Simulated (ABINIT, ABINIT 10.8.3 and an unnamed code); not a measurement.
## PbI2 (P-3m1): one GW calculation in two programs

Aim: repeat a many-body step on PbI2 (P-3m1) in a second program.

Method: PBE and many-body steps on it, plane waves, in ABINIT 10.8.3 and the unnamed code.

## (1) Set-up

Symmetry: P-3m1, No. 164, trigonal system. The conventional cell has a = 4.555 Å, b = 4.555 Å, c = 6.977 Å, α = 90.00°, β = 90.00°, γ = 120.00°. Pb has 6 I at 3.21 Å nearest. Nearest to I lie 3 Pb at 3.21 Å. Farther neighbours and most contacts between anions are not listed.

The cell and positions come from the Crystallography Open Database and are kept as given unless a step says otherwise. Spin-orbit coupling is left out unless a step names it.

## (2) Empty states on the mesh, 3×3×2 mesh, 261 bands

This step: ABINIT 10.8.3; DFT, PBE, plane waves, norm-conserving pseudopotentials.

The sums over transitions need many empty states on a uniform mesh; this step solves for them.

File run.abi:

```
acell 3*1.0 Angstrom
rprim 
  4.554999999978 0.000000000005 0.000000000000
  -2.277499999993 3.944745714217 0.000000000000
  0.000000000000 0.000000000000 6.977000000000
ntypat 2
znucl 82 53
natom 3
typat 1 2 2
xred 
  0.000000000000 0.000000000000 0.000000000000
  0.333333333333 0.666666666667 0.265000000000
  0.666666666667 0.333333333333 0.735000000000
pp_dirpath "pseudos"
pseudos "Pb.upf, I.upf"
ecut 34
ngkpt 3 3 2
nshiftk 1
shiftk 0 0 0
kptopt 1
chksymbreak 0
iscf -2
irdden 1
istwfk *1
nband 261
nbdbuf 22
tolwfr 1e-09
nstep 60
prtvol 0
indata_prefix "in"
outdata_prefix "out"
tmpdata_prefix "tmp"
```

The run is started by

```sh
$ OMP_NUM_THREADS=1 mpirun -n 4 abinit run.abi > log
```

Numbers of over 12 decimals in the logs are rounded to 6 here.

The program printed:

```text
.Version 10.8.3 of ABINIT. v10.8.2 released Aug 2026.

 Symmetries : space group P-3 m 1 (#164); Bravais hP (primitive hexag.)
[... echo of the input left out ...]
== DATASET  1 ==================================================================
-   mpi_nproc: 4, omp_nthreads: 1 (-1 if OMP is not activated)

--- !DatasetInfo
iteration_state: {dtset: 1, }
dimensions: {natom: 3, nkpt: 6, mband: 261, nsppol: 1, nspinor: 1, nspden: 1, mpw: 8051, }
cutoff_energies: {ecut:  34.0, pawecutdg:  -1.0, }
[...]
2.87788    2.88647    2.88647    2.88998    2.88998    2.89608    2.90066    2.90066
   2.90588    2.91380    2.91809    2.91809    2.93682    2.93682    2.94145    2.95622
   2.95625    2.97800    2.99049    3.00335    3.00498
 prteigrs : prtvol=0 or 1, do not print more k-points.

== END DATASET(S) ==============================================================
================================================================================

 -outvars: echo values of variables after computation  --------
            nband         261
             nkpt           6
          spgroup         164
 [... the other variables as echoed above ...]

 Calculation completed.
```

Hardware: 4 MPI ranks of Intel Xeon 6975P-C (Granite Rapids), shared host.

Numbers from this step:

| Quantity | Value |
| --- | --- |
| gap | 2.233 eV |
| k of the valence top | 0, 0, 0.5 |
| k of the conduction bottom | 0, 0, 0.5 |
| least direct gap | 2.233 eV |
| k points computed | 6 |
| lowest point of the top converged band, above the valence top | 71.2421 eV |

On this mesh the gap is 2.233 eV.

The density comes from a self-consistent run that is not shown.

## (3) Screening, 3×3×2 mesh, 119 bands, screening to 114.3 eV

The RPA dielectric matrix is built and inverted for each q.

This step: RPA screening on PBE, plane waves, norm-conserving pseudopotentials.

run.abi: that of step 2 with these lines changed.

```diff
@@ -21,10 +21,11 @@
 chksymbreak 0
-iscf -2
-irdden 1
 istwfk *1
-nband 261
-nbdbuf 22
-tolwfr 1e-09
-nstep 60
-prtvol 0
+occopt 1
+irdwfk 1
+optdriver 3
+nband 119
+ecuteps 4.2
+inclvkb 2
+awtr 1
+symchi 1
 indata_prefix "in"
```

The program printed:

```text
.Version 10.8.3 of ABINIT. v10.8.2 released Aug 2026.

 Symmetries : space group P-3 m 1 (#164); Bravais hP (primitive hexag.)
[... echo of the input left out ...]
== DATASET  1 ==================================================================
-   mpi_nproc: 4, omp_nthreads: 1 (-1 if OMP is not activated)

--- !DatasetInfo
iteration_state: {dtset: 1, }
dimensions: {natom: 3, nkpt: 6, mband: 119, nsppol: 1, nspinor: 1, nspden: 1, mpw: 8051, }
cutoff_energies: {ecut:  34.0, pawecutdg:  -1.0, }
electrons: {nelect:   7.20000000E+01, charge:   0.00000000E+00, occopt:   1.00000000E+00, tsmear:   1.00000000E-02, }

 SCREENING: Calculation of the susceptibility and dielectric matrices

 Based on a program developped by R.W. Godby, V. Olevano, G. Onida, and L. Reining.
 Incorporated in ABINIT by V. Olevano, G.-M. Rignanese, and M. Torrent.
.Using double precision arithmetic ; gwpc =  8

[... cell and pseudopotentials left out ...]
--------------------------------------------------------------------------------

 ==== K-mesh for the wavefunctions ====
 Number of points in the irreducible wedge :     6
[... list of points left out ...]
 Together with 12 symmetry operations and time-reversal symmetry
 yields    18 points in the full Brillouin Zone.

 ==== Q-mesh for the screening function ====
 Number of points in the irreducible wedge :     6
[... list of points left out ...]
 Together with 12 symmetry operations and time-reversal symmetry
 yields    18 points in the full Brillouin Zone.

 setmesh: FFT mesh size selected  =    27x   27x   48
          total number of points  =        34992

 vcoul_init : cutoff-mode = AUXILIARY_FUNCTION
 q-points for optical limit:   1
     1)      0.000010    0.000020    0.000030

- screening: taking advantage of time-reversal symmetry
- Maximum band index for partially occupied states nbvw = 36
- Remaining bands to be divided among processors   nbcw = 83
- Number of bands treated by each node ~20

 Number of electrons calculated from density =   72.0000; Expected =   72.0000
 average of density, n =  0.085106
 r_s =    1.4103
 omega_plasma =   28.1407 [eV]

 calculating chi0 at frequencies [eV] :
  1    0.000000E+00    0.000000E+00
  2    0.000000E+00    2.814074E+01

--------------------------------------------------------------------------------
  q-point number  1        q = ( 0.000000, 0.000000, 0.000000) [r.l.u.]
--------------------------------------------------------------------------------
[... chi0 elements left out ...]
 For q-point:  0.000010 0.000020 0.000030
  dielectric constant =   6.0763
  dielectric constant without local fields =   7.5288

  Average fulfillment of the sum rule on Im[epsilon] for q-point    1 :     48.85  [%]
[... wings left out ...]
  q-point number  2        q = ( 0.333333, 0.000000, 0.000000) [r.l.u.]
--------------------------------------------------------------------------------
[... chi0 elements left out ...]
  Average fulfillment of the sum rule on Im[epsilon] for q-point    2 :     54.31  [%]

 [... 4 further q-points ...]
```

This step gave:

- ε∞ with local fields, on this mesh, along the program's q direction: 6.076
- the same without local fields: 7.529
- plasma frequency: 28.14 eV
- plane waves in the screening matrix: 313

Local fields lower ε∞ by 19 %. On a Γ-centred mesh this coarse the value itself is usually too large, while a short band sum pulls it down.

## (4) ABINIT, norm-conserving, Godby-Needs plasmon pole

The self-energy is evaluated for the states that the input lists, and the levels follow from it, in one-shot runs by the linearised quasiparticle equation.

This step: G0W0 on PBE, plane waves, norm-conserving pseudopotentials.

run.abi: that of step 3 with these lines changed.

```diff
@@ -24,8 +24,17 @@
 irdwfk 1
-optdriver 3
+optdriver 4
 nband 119
+gwcalctyp 0
+ecutsigx 34
+symsigma 1
+nkptgw 2
+kptgw 
+  0.0000000000 0.0000000000 0.5000000000
+  0.0000000000 0.0000000000 0.0000000000
+bdgw 
+  34 39
+  34 39
 ecuteps 4.2
-inclvkb 2
-awtr 1
-symchi 1
+irdscr 1
+ppmodel 1
 indata_prefix "in"
```

The program printed:

```text
.Version 10.8.3 of ABINIT. v10.8.2 released Aug 2026.

 Symmetries : space group P-3 m 1 (#164); Bravais hP (primitive hexag.)
[... echo of the input left out ...]
== DATASET  1 ==================================================================
-   mpi_nproc: 4, omp_nthreads: 1 (-1 if OMP is not activated)

--- !DatasetInfo
iteration_state: {dtset: 1, }
dimensions: {natom: 3, nkpt: 6, mband: 119, nsppol: 1, nspinor: 1, nspden: 1, mpw: 8051, }
cutoff_energies: {ecut:  34.0, pawecutdg:  -1.0, }
electrons: {nelect:   7.20000000E+01, charge:   0.00000000E+00, occopt:   1.00000000E+00, tsmear:   1.00000000E-02, }

 SIGMA: Calculation of the GW corrections

 Based on a program developped by R.W. Godby, V. Olevano, G. Onida, and L. Reining.
 Incorporated in ABINIT by V. Olevano, G.-M. Rignanese, and M. Torrent.
.Using double precision arithmetic ; gwpc =  8

[... cell and pseudopotentials left out ...]
--------------------------------------------------------------------------------

 ==== K-mesh for the wavefunctions ====
 Number of points in the irreducible wedge :     6
[... list of points left out ...]
 Together with 12 symmetry operations and time-reversal symmetry
 yields    18 points in the full Brillouin Zone.

 ==== Q-mesh for screening function ====
 Number of points in the irreducible wedge :     6
[... list of points left out ...]
 Together with 12 symmetry operations and time-reversal symmetry
 yields    18 points in the full Brillouin Zone.

 vcoul_init : cutoff-mode = AUXILIARY_FUNCTION
 q-points for optical limit:   1
     1)      0.000010    0.000020    0.000030
 setmesh: FFT mesh size selected  =    40x   40x   72
          total number of points  =       115200

 Number of electrons calculated from density =   72.0000; Expected =   72.0000
 average of density, n =  0.085106
 r_s =    1.4103
 omega_plasma =   28.1407 [eV]

 === KS Band Gaps ===
  >>>> For spin  1
   Minimum direct gap =   2.2328 [eV], located at k-point      :   0.0000  0.0000  0.5000
   Fundamental gap    =   2.2328 [eV], Top of valence bands at :   0.0000  0.0000  0.5000
                                       Bottom of conduction at :   0.0000  0.0000  0.5000
 SIGMA fundamental parameters:
 PLASMON POLE MODEL  1
 number of plane-waves for SigmaX                 8051
 number of plane-waves for SigmaC and W            313
 number of plane-waves for wavefunctions          8051
 number of bands                                   119
 number of independent spin polarizations            1
 number of spinorial components                      1
 number of k-points in IBZ                           6
 number of q-points in IBZ                           6
 number of symmetry operations                      12
 number of k-points in BZ                           18
 number of q-points in BZ                           18
 number of frequencies for dSigma/dE                 9
 frequency step for dSigma/dE [eV]                0.25
 number of omega for Sigma on real axis              0
 max omega for Sigma on real axis  [eV]           0.00
 zcut for avoiding poles [eV]                     0.10

 EPSILON^-1 parameters (SCR file):
 dimension of the eps^-1 matrix on file            313
 dimension of the eps^-1 matrix used               313
 number of plane-waves for wavefunctions          8051
 number of bands                                   119
 number of q-points in IBZ                           6
 number of frequencies                               2
 number of real frequencies                          1
 number of imag frequencies                          1

 matrix elements of self-energy operator (all in [eV])

 Perturbative Calculation

--- !SelfEnergy_ee
iteration_state: {dtset: 1, }
kpoint     : [   0.000,    0.000,    0.500, ]
spin       : 1
KS_gap     :    2.233
QP_gap     :    2.990
Delta_QP_KS:    0.757
data: !SigmaeeData |
     Band     E0 <VxcDFT>   SigX SigC(E0)      Z dSigC/dE  Sig(E)    E-E0       E
       34   3.210 -13.620 -16.287   2.190   0.798  -0.253 -14.000  -0.380   2.830
       35   3.210 -13.620 -16.287   2.190   0.798  -0.253 -14.000  -0.380   2.830
       36   3.967 -13.940 -15.801   1.632   0.805  -0.242 -14.124  -0.184   3.783
       37   6.200  -9.975  -6.274  -3.008   0.827  -0.210  -9.402   0.573   6.773
       38   7.162 -10.947  -7.105  -2.925   0.821  -0.219 -10.195   0.752   7.914
       39   7.162 -10.947  -7.105  -2.925   0.821  -0.219 -10.195   0.752   7.914

--- !SelfEnergy_ee
iteration_state: {dtset: 1, }
kpoint     : [   0.000,    0.000,    0.000, ]
spin       : 1
KS_gap     :    3.191
QP_gap     :    4.107
Delta_QP_KS:    0.916
data: !SigmaeeData |
     Band     E0 <VxcDFT>   SigX SigC(E0)      Z dSigC/dE  Sig(E)    E-E0       E
[...]
37   6.446 -10.164  -6.464  -2.971   0.824  -0.214  -9.563   0.601   7.046
       38   7.345 -11.219  -7.298  -2.957   0.819  -0.221 -10.430   0.789   8.134
       39   7.345 -11.219  -7.298  -2.957   0.819  -0.221 -10.430   0.789   8.134

== END DATASET(S) ==============================================================
================================================================================

 -outvars: echo values of variables after computation  --------
           etotal      0.0000000000E+00
            nband         119
             nkpt           6
          spgroup         164
 [... the other variables as echoed above ...]

 Calculation completed.
```

This step gave:

| Item | Value |
| --- | --- |
| G0W0 gap on the points computed | 2.990 eV |
| starting gap on the mesh | 2.233 eV |
| k of the valence top | 0, 0, 0.5 |
| k of the conduction bottom | 0, 0, 0.5 |
| Z at the valence top | 0.805 |
| Z at the conduction bottom | 0.827 |
| least direct G0W0 gap on the computed points | 2.990 eV |

The gap on the mesh goes from 2.23 eV to 2.99 eV, a correction of +0.76 eV.

## (5) the unnamed code, norm-conserving, Godby-Needs plasmon pole

This step: unnamed code; G0W0 on PBE, plane waves, norm-conserving pseudopotentials.

G0W0 replaces the xc potential by the self-energy, built once from these orbitals. Only a window of levels is corrected, while the sums run over the empty bands that the input names.

File input.yaml:

```yaml
crystal:
  lattice:
    - [4.555, 0.0, 0.0]
    - [-2.2775, 3.9447457142, 0.0]
    - [0.0, 0.0, 6.977]
  atoms:
    - { symbol: Pb, position: [0.0, 0.0, 0.0] }
    - { symbol: I, position: [0.3333333333, 0.6666666667, 0.265] }
    - { symbol: I, position: [0.6666666667, 0.3333333333, 0.735] }
kpoints:
  mp_grid: { grid: [3, 3, 2] }
hamiltonian:
  xc: pbe
  pseudopotentials: { kind: nc, accuracy: stringent }
scf:
  occupations: { method: fixed }
gw:
  n_empty_bands: 83
  ecut_chi: 114.29
  qp_bands: [v2, c2]
  qp_kpoints: [[0.0, 0.0, 0.5], [0.0, 0.0, 0.0]]
  screening: { model: godby_needs }
  pair_densities: pseudo
  plasmon_pole_fit_frequency: 28.1407
basis:
  ecutwfc: 925.19
```

The run is started by

```sh
$ dft run input.yaml --threads 4 --pin off --max-ram 7372MiB --backend cpu --events-out ev --progress --plain --runs-dir out
```

The program printed:

```text
Warning: basis.ecutwfc = 925.19 eV is below the records' recommended 1530 eV, and the density's cutoff is lower with it unless basis.ecutrho_ratio is high enough to keep the records' density cutoff: compare with a run at a higher cutoff
Engine: dft, x86_64-unknown-linux-gnu
Pseudopotentials: kind: nc
Pseudopotential: Pb, nc, valence charge 22, recommended cutoff 1197.300995 eV (normal), Pb.nc.paw (PseudoDojo's, or run here from an input of PseudoDojo's; its table is named by hamiltonian.pseudopotentials.accuracy)
Pseudopotential: I, nc, valence charge 25, recommended cutoff 1530 eV (normal), I.nc.paw (PseudoDojo's, or run here from an input of PseudoDojo's; its table is named by hamiltonian.pseudopotentials.accuracy)
Functional definition: PBE
  parameter kappa = 0.804
  parameter beta = 0.066725
  exchange = pbe_x(kappa = kappa, mu = beta*pi^2/3)
  correlation = pbe_c(beta = beta)
Crystal: 3 atoms, lattice volume = 125.365 Å³
Basis set: ecut = 925.19 eV, 8051 PW (Γ)
Bands: 44, of which v1, the nominal top of the filled ones, is band 36 counted from 1 (35 counted from 0)
Symmetry: 12 space group operations
Space group: P-3m1 (ITA 164), of the structure as read, at distance tolerance 5.0e-5 Å
k-points: 6 of 18
Non-local potential: Pb, projectors of the file, l = 0: 2, l = 1: 2, l = 2: 2, l = 3: 1
Non-local potential: I, projectors of the file, l = 0: 2, l = 1: 2, l = 2: 2, l = 3: 2
Initial density: superposition of atomic densities (chi_scale 0.1, normalization cell, long waves kept (reshape's long-wave potential 0.08 eV rms))
Initial wavefunctions: pseudopotential atomic-orbital guess
Functional: x = pbe(κ = 0.804, μ = 0.219515), c = pbe(β = 0.066725)
SCF iter   1: F=—  HF=-22719.433111 eV  |F-HF|=—  |Δ(HF+E_count)|=         —  Δρ=6.33e-2  dr2=1.82e0  ethr=3.10e-3  ⟨swp⟩=6.3  Hψ=897  notcnv=0  defer=33
preconditioner: auto → Resta (q_TF=auto, 2.487 Å⁻¹)  ε∞=2.3  [insulator: Δε(μ)=1.969 eV  Ē_g=15.227 eV  n_scr=34 (ndim 8)  ℏωp=17.5 eV  f_vac=0.196  ε∞_Penn≈2.3]
SCF iter   2: F=—  HF=-22718.861322 eV  |F-HF|=—  |Δ(HF+E_count)|=   5.72e-1  Δρ=2.21e-2  dr2=1.08e-1  ethr=2.52e-3  ⟨swp⟩=3.5  Hψ=524  notcnv=0  defer=32
SCF iter   3: F=—  HF=-22718.852669 eV  |F-HF|=—  |Δ(HF+E_count)|=   8.65e-3  Δρ=8.49e-3  dr2=1.86e-2  ethr=1.49e-4  ⟨swp⟩=3.0  Hψ=484  notcnv=0  defer=33
SCF iter   4: F=—  HF=-22718.857831 eV  |F-HF|=—  |Δ(HF+E_count)|=   5.16e-3  Δρ=7.97e-4  dr2=7.30e-4  ethr=2.59e-5  ⟨swp⟩=3.0  Hψ=476  notcnv=0  defer=33
SCF iter   5: F=—  HF=-22718.858437 eV  |F-HF|=—  |Δ(HF+E_count)|=   6.06e-4  Δρ=2.31e-4  dr2=4.05e-5  ethr=1.01e-6  ⟨swp⟩=2.0  Hψ=314  notcnv=0  defer=33
SCF iter   6: F=—  HF=-22718.858524 eV  |F-HF|=—  |Δ(HF+E_count)|=   8.71e-5  Δρ=3.82e-5  dr2=1.53e-6  ethr=5.63e-8  ⟨swp⟩=2.0  Hψ=319  notcnv=0  defer=32
SCF iter   7: F=—  HF=-22718.858528 eV  |F-HF|=—  |Δ(HF+E_count)|=   4.18e-6  Δρ=1.87e-5  dr2=2.40e-7  ethr=1.39e-10  ⟨swp⟩=15.7  Hψ=1510  notcnv=0
SCF iter   8: F=-22718.858528 eV  HF=-22718.858528 eV  |F-HF|=2.22e-8  |Δ(HF+E_count)|=   2.68e-7  Δρ=3.87e-6  dr2=1.39e-8  ethr=1.39e-10  ⟨swp⟩=4.5  Hψ=856  notcnv=0
SCF 1 converged in 8 iterations: F = -22718.858528 eV  dr2 = 1.39e-8
NSCF: frozen V_eff on 6 k-points
G₀W₀ screening: q 1/6
[... further progress lines ...]
NSCF: frozen V_eff on 1 k-points
NSCF: frozen V_eff on 1 k-points
SCF converged after 8 iterations
Free energy (F): -22718.858528 eV
Harris-Foulkes:  -22718.858528 eV  (|F-HF|=2.22e-8)
Internal energy: -22718.858528 eV  (E = F + TS)
E sigma→0 (E₀):  -22718.858528 eV
Fermi energy:    6.498797 eV
--- Per-component energies (eV) ---
  E_band       = -3571.607338
  E_kinetic    = 7311.936215
  E_local      = -25577.516294  (includes V_loc(G=0)·N_el)
  E_nonlocal   = 35.928506
  E_hartree    = 8501.156155
  E_xc         = -3080.413547
  E_vxc        = -2344.272954  (∫ρ·V_xc dr)
  E_ewald      = -9909.949564
  E_smearing   = -0.000000  (= −TS)
  E_closure    = -0.000000  (closes the sum)
  Σ components = -22718.858528   (vs F -22718.858528, Δ=0.00e0)
--- Band table (eV; the first three rows and the last of 6) ---
  k-point 0: bands = [... 32 lower, 5.4797, 5.5701, 5.5701, 5.7863, 8.9762, 9.8773, 9.8773, 12.9222, ... 4 higher]
  k-point 1: bands = [... 32 lower, 5.3454, 5.7470, 5.7470, 6.4988, 8.7303, 9.6936, 9.6936, 12.9709, ... 4 higher]
  k-point 2: bands = [... 32 lower, 4.5901, 5.4464, 5.7562, 6.1836, 9.3924, 10.2058, 10.7290, 11.9846, ... 4 higher]
  k-point 5: bands = [... 32 lower, 3.8400, 5.7303, 5.7303, 6.4181, 9.8914, 9.8914, 10.6859, 13.6011, ... 4 higher]
--- G₀W₀: ω_p = 28.1407 eV, 18 q-points, 83 empty bands' worth ---
  eigenvalues of the whole cell's RPA ε∞ on this k-mesh (on a slab, of 1 + 4πα/V) = 4.8291, 6.6043, 6.6043; static W/v taken at q = 0 is 0.164916
  GN-PPA: 874610/2136103 pairs with Re ω̃² < 0 across q-mesh
  bands read: the sum over 119 bands ends inside a degenerate multiplet in 2 slots, whose members it reads at an even weight; the widest, k=4: bands 119 to 120 (counted from 1) at 1/2 each
    ik  band        ε_KS         Σx   Σc(E_QP)       V_xc       Z   E_QP_lin       E_QP  E_QP is
     0    35      5.5701   -16.4964     2.5036   -13.4448  0.7929     5.0194     5.0221  root
     0    36      5.7863   -16.3530     2.3631   -13.5377  0.7933     5.3323     5.3341  root
     0    37      8.9762    -6.4773    -3.1900   -10.1691  0.8184     9.4796     9.4780  root
     0    38      9.8773    -7.3111    -3.2201   -11.2211  0.8141    10.5703    10.5672  root
     1    35      5.7470   -16.5892     2.4532   -13.6178  0.7934     5.2268     5.2288  root
     1    36      6.4988   -16.1046     1.8338   -13.9395  0.7999     6.1668     6.1675  root
     1    37      8.7303    -6.2833    -3.2212    -9.9795  0.8214     9.2068     9.2053  root
     1    38      9.6936    -7.1165    -3.1769   -10.9487  0.8161    10.3521    10.3490  root
```

It took 6.5 s on 4 threads; peak memory 0.85 GiB.

Reading the cycles: dr2 is the Hartree energy of the density residual (eV), the measure of convergence; HF is the Harris–Foulkes estimate of the energy, which meets the free energy F at convergence.

Numbers from this step:

```yaml
g0w0_gap_on_the_points_computed: 3.038 eV
starting_gap_on_the_mesh: 2.232 eV
z_at_the_valence_top: 0.7999
z_at_the_conduction_bottom: 0.8214
k_of_the_valence_top: 0, 0, -0.5
k_of_the_conduction_bottom: 0, 0, -0.5
gap_by_the_linearised_equation: 3.040 eV
```

Against G0W0 in ABINIT (3×3×2 mesh, 119 bands, screening to 114.3 eV, Godby-Needs plasmon pole), the gap moves by +0.048 eV.

[end of part 1 of 2]

[Paths, hosts, dates, memory and timing lines, banners, echoed tables and standing remarks are left out of the program output.]

[Logs are printed without paths, hosts, clocks, repeated set-up lines and the standing remarks that a program may print on its own settings, such as how far it seeks lower states.]

[Runs of the session that timed out or met a known fault of the program may be left out.]

[Hosts, paths, dates, database ids (printed as entryN), source tags and the programs' standing remarks are cut or masked in the printed files.]

[G0W0 gaps are taken among the corrected bands and points alone; a level outside them can change the order at an edge.]

[Where the unnamed code stands beside ABINIT at settings called matched, ABINIT's density can come from a denser mesh and the files from another edition; pairs whose starting gaps differed by over 0.03 eV were left out, so agreement reads better than it is.]
